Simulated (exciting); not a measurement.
**Electron–core-hole interaction in the O K spectrum of SiO2 (Stishovite)**

How far do the exchange and direct terms reshape the O K edge of SiO2 (Stishovite)?

Main program and level: exciting sodium; X-ray absorption, core-level Bethe-Salpeter equation, exchange and statically screened direct term, Tamm-Dancoff, all-electron LAPW+lo PBEsol.

## Step 1: The starting structure

The structure is tetragonal, space group P4_2/mnm (No. 136). The conventional cell has a = 4.177 Å, b = 4.177 Å, c = 2.665 Å, α = 90.00°, β = 90.00°, γ = 90.00°. Nearest to Si lie 6 O at 1.76 to 1.81 Å. Nearest to O lie 3 Si at 1.76 to 1.81 Å. Farther neighbours and most contacts between anions are not listed.

Coordinates:

```cif
data_structure
_symmetry_space_group_name_H-M 'P4_2/mnm'
_symmetry_Int_Tables_number 136
_cell_length_a 4.1773
_cell_length_b 4.1773
_cell_length_c 2.6652
_cell_angle_alpha 90.000
_cell_angle_beta 90.000
_cell_angle_gamma 90.000
_cell_volume 46.51
loop_
_atom_site_label
_atom_site_type_symbol
_atom_site_symmetry_multiplicity
_atom_site_Wyckoff_symbol
_atom_site_fract_x
_atom_site_fract_y
_atom_site_fract_z
_atom_site_occupancy
Si1 Si 2 a 0.50000 0.50000 0.50000 1
O1 O 4 f 0.80590 0.19410 0.50000 1
```

Differences between curves are given as r.m.s. difference over r.m.s. height.

## Step 2: The self-consistent potential

The species files are the program's own, with muffin-tin radii set in the input.

File input.xml:

```
<input>
  <title>SiO2</title>
  <structure speciespath="." autormt="false" epslat="1.0e-5">
    <crystal>
      <basevect>7.8939529390 0.0000000000 0.0000000000</basevect>
      <basevect>0.0000000000 7.8939529390 0.0000000000</basevect>
      <basevect>0.0000000000 0.0000000000 5.0364980664</basevect>
    </crystal>
    <species speciesfile="Si.xml" rmt="1.868">
      <atom coord="0.5000000000 0.5000000000 0.5000000000"/>
      <atom coord="0.0000000000 0.0000000000 0.0000000000"/>
    </species>
    <species speciesfile="O.xml" rmt="1.354">
      <atom coord="0.8059000000 0.1941000000 0.5000000000"/>
      <atom coord="0.6941000000 0.6941000000 0.0000000000"/>
      <atom coord="0.1941000000 0.8059000000 0.5000000000"/>
      <atom coord="0.3059000000 0.3059000000 0.0000000000"/>
    </species>
  </structure>
  <groundstate do="fromscratch" xctype="GGA_PBE_SOL" ngridk="4 4 6" rgkmax="7" gmaxvr="14" nempty="8" swidth="0.001" maxscl="100" epsengy="1e-5"/>
</input>
```

On the command line:

```bash
OMP_NUM_THREADS=1 mpirun -n 4 exciting
```

What it wrote:

```text
EXCITING SODIUM started
********************************************************************************
* Ground-state run starting from atomic densities                              *
********************************************************************************
+ Starting initialization                                                      +
 Lattice vectors (cartesian) :
      7.8939529390      0.0000000000      0.0000000000
      0.0000000000      7.8939529390      0.0000000000
      0.0000000000      0.0000000000      5.0364980664
 Reciprocal lattice vectors (cartesian) :
      0.7959491722      0.0000000000      0.0000000000
      0.0000000000      0.7959491722      0.0000000000
      0.0000000000      0.0000000000      1.2475305707
 Unit cell volume                           :     313.8468235190
 Brillouin zone volume                      :       0.7903543858
 Species :    1 (Si)
     parameters loaded from                 :    Si.xml
     name                                   :    silicon
     nuclear charge                         :     -14.00000000
     electronic charge                      :      14.00000000
     atomic mass                            :   51196.73454000
     muffin-tin radius                      :       1.86800000
     # of radial points in muffin-tin       :     300
     atomic positions (lattice) :
       1 :   0.00000000  0.00000000  0.00000000
       2 :   0.50000000  0.50000000  0.50000000
 Species :    2 (O)
     parameters loaded from                 :    O.xml
     name                                   :    oxygen
     nuclear charge                         :      -8.00000000
     electronic charge                      :       8.00000000
     atomic mass                            :   29165.12203000
     muffin-tin radius                      :       1.35400000
     # of radial points in muffin-tin       :     250
     atomic positions (lattice) :
       1 :   0.30590000  0.69410000  0.00000000
       2 :   0.19410000  0.19410000  0.50000000
       3 :   0.69410000  0.30590000  0.00000000
       4 :   0.80590000  0.80590000  0.50000000
 Total number of atoms per unit cell        :       6
 Spin treatment                             :    spin-unpolarised
 Number of Bravais lattice symmetries       :      16
 Number of crystal symmetries               :      16
 k-point grid                               :       4    4    6
 Total number of k-points                   :      24
 k-point set is reduced with crystal symmetries
 R^MT_min * |G+k|_max (rgkmax)              :       7.00000000
 Species with R^MT_min                      :       2 (O)
 Maximum |G+k| for APW functions            :       5.16986706
 Maximum |G| for potential and density      :      14.00000000
 G-vector grid sizes                        :      36    36    24
 Total number of G-vectors                  :   14515
 Maximum angular momentum used for
     APW functions                          :       8
     computing H and O matrix elements      :       8
     potential and density                  :       8
     inner part of muffin-tin               :       2
 Total nuclear charge                       :     -60.00000000
 Total electronic charge                    :      60.00000000
 Total core charge                          :      28.00000000
 Total valence charge                       :      32.00000000
 Number of empty states                     :       8
 Total number of valence states             :      25
 Maximum Hamiltonian size                   :     776
 Maximum number of plane-waves              :     752
 Total number of local-orbitals             :      24
 Exchange-correlation type                  :      22
     PBEsol, Phys. Rev. Lett. 100, 136406 (2008)
     Generalised gradient approximation (GGA)
 Smearing scheme                            :    Gaussian
 Smearing width                             :       0.00100000
 Using multisecant Broyden potential mixing
+ Ending initialization                                                        +
********************************************************************************
* Groundstate module started                                                   *
********************************************************************************
 Output level for this task is set to normal
+ Self-consistent loop started                                                 +
 Density and potential initialised from atomic data
+ SCF iteration number :    1                                                  +
 Total energy                               :      -884.33270898
 _______________________________________________________________
 Fermi energy                               :         0.35946156
 Kinetic energy                             :       879.70858765
 Coulomb energy                             :     -1688.96682415
 Exchange energy                            :       -72.45385536
 Correlation energy                         :        -2.62061711
 DOS at Fermi energy (states/Ha/cell)       :         0.00000000
 Electron charges :
     core                                   :        28.00000000
     core leakage                           :         0.01575507
     valence                                :        32.00000000
     interstitial                           :        10.07708535
     charge in muffin-tin spheres :
                  atom     1    Si          :        11.32376507
                  atom     2    Si          :        11.32376507
                  atom     3     O          :         6.81884613
                  atom     4     O          :         6.81884613
                  atom     5     O          :         6.81884613
                  atom     6     O          :         6.81884613
     total charge in muffin-tins            :        49.92291465
     total charge                           :        60.00000000
 Estimated fundamental gap                  :         0.26642628
        valence-band maximum at    1      0.0000  0.0000  0.0000
     conduction-band minimum at    1      0.0000  0.0000  0.0000
[... further iterations ...]
| Convergence targets achieved. Performing final SCF iteration                 +
 Total energy                               :      -879.39045632
 _______________________________________________________________
 Fermi energy                               :         0.41899957
 Kinetic energy                             :       880.06353291
 Coulomb energy                             :     -1685.12471985
 Exchange energy                            :       -71.69160535
 Correlation energy                         :        -2.63766403
 DOS at Fermi energy (states/Ha/cell)       :         0.00000000
 Electron charges :
     core                                   :        28.00000000
     core leakage                           :         0.01459072
     valence                                :        32.00000000
     interstitial                           :        10.94951075
     charge in muffin-tin spheres :
                  atom     1    Si          :        11.59194130
                  atom     2    Si          :        11.59194130
                  atom     3     O          :         6.46665166
                  atom     4     O          :         6.46665166
                  atom     5     O          :         6.46665166
                  atom     6     O          :         6.46665166
     total charge in muffin-tins            :        49.05048925
     total charge                           :        60.00000000
 Estimated fundamental gap                  :         0.20570517
        valence-band maximum at    1      0.0000  0.0000  0.0000
     conduction-band minimum at    1      0.0000  0.0000  0.0000
+ Self-consistent loop stopped                                                 +
 STATE.OUT is written
********************************************************************************
* Groundstate module stopped                                                   *
********************************************************************************
 Total time spent (seconds)                 :        93.83
- CAUTION! Warnings have been written in file WARNING.OUT !                    -
| EXCITING SODIUM stopped                                                      =
```

The job ended after 94 s (4 MPI ranks of Arm Neoverse V1, shared host).

The warnings file holds hints only, no warning.

The mesh shows a gap of 5.60 eV. Core levels (Dirac, from the valence top):

```
atom  level  energy (eV)
  Si  1s1/2      -1777.1
  Si  2s1/2       -133.8
  Si  2p1/2        -90.5
  Si  2p3/2        -89.8
   O  1s1/2       -503.3
```

## Step 3: A richer basis for the empty states

Each species file gets more local orbitals, built from u and its energy derivative at 0.15 Ha and u at 0.9 Ha.

input.xml is that of step 2.

File SPECIES.xml, added lines:

```
<lo l="L">  <!-- L = 0, 1, 2 -->
  <wf matchingOrder="0" trialEnergy="0.1500" searchE="false"/>
  <wf matchingOrder="1" trialEnergy="0.1500" searchE="false"/>
  <wf matchingOrder="0" trialEnergy="0.9000" searchE="false"/>
</lo>
```

On the command line:

```bash
OMP_NUM_THREADS=1 mpirun -n 4 exciting
```

What it wrote:

```text
EXCITING SODIUM started
********************************************************************************
* Ground-state run starting from atomic densities                              *
********************************************************************************
+ Starting initialization                                                      +
[... lattice and species ...]
 Spin treatment                             :    spin-unpolarised
 Number of Bravais lattice symmetries       :      16
[...]
+ Self-consistent loop stopped                                                 +
 STATE.OUT is written
********************************************************************************
* Groundstate module stopped                                                   *
********************************************************************************
 Total time spent (seconds)                 :       105.42
- CAUTION! Warnings have been written in file WARNING.OUT !                    -
| EXCITING SODIUM stopped                                                      =
[key lines of the parts left out:]
Total energy                               :      -879.39208416
Fermi energy                               :         0.41964778
```

It took 1.8 min on 4 MPI ranks.

Against the first ground state the total energy moves by -7 meV an atom and the gap by 0.00 eV.

(Continued in part 2 of 3.)

[Banner, clock and machine lines of the logs are left out without a mark of their own.]

[Logs are printed without paths, hosts, clocks, repeated set-up lines and the standing remarks that a program may print on its own settings, such as how far it seeks lower states.]

[Hosts, paths, dates, database ids (printed as entryN), source tags and the programs' standing remarks are cut or masked in the printed files.]
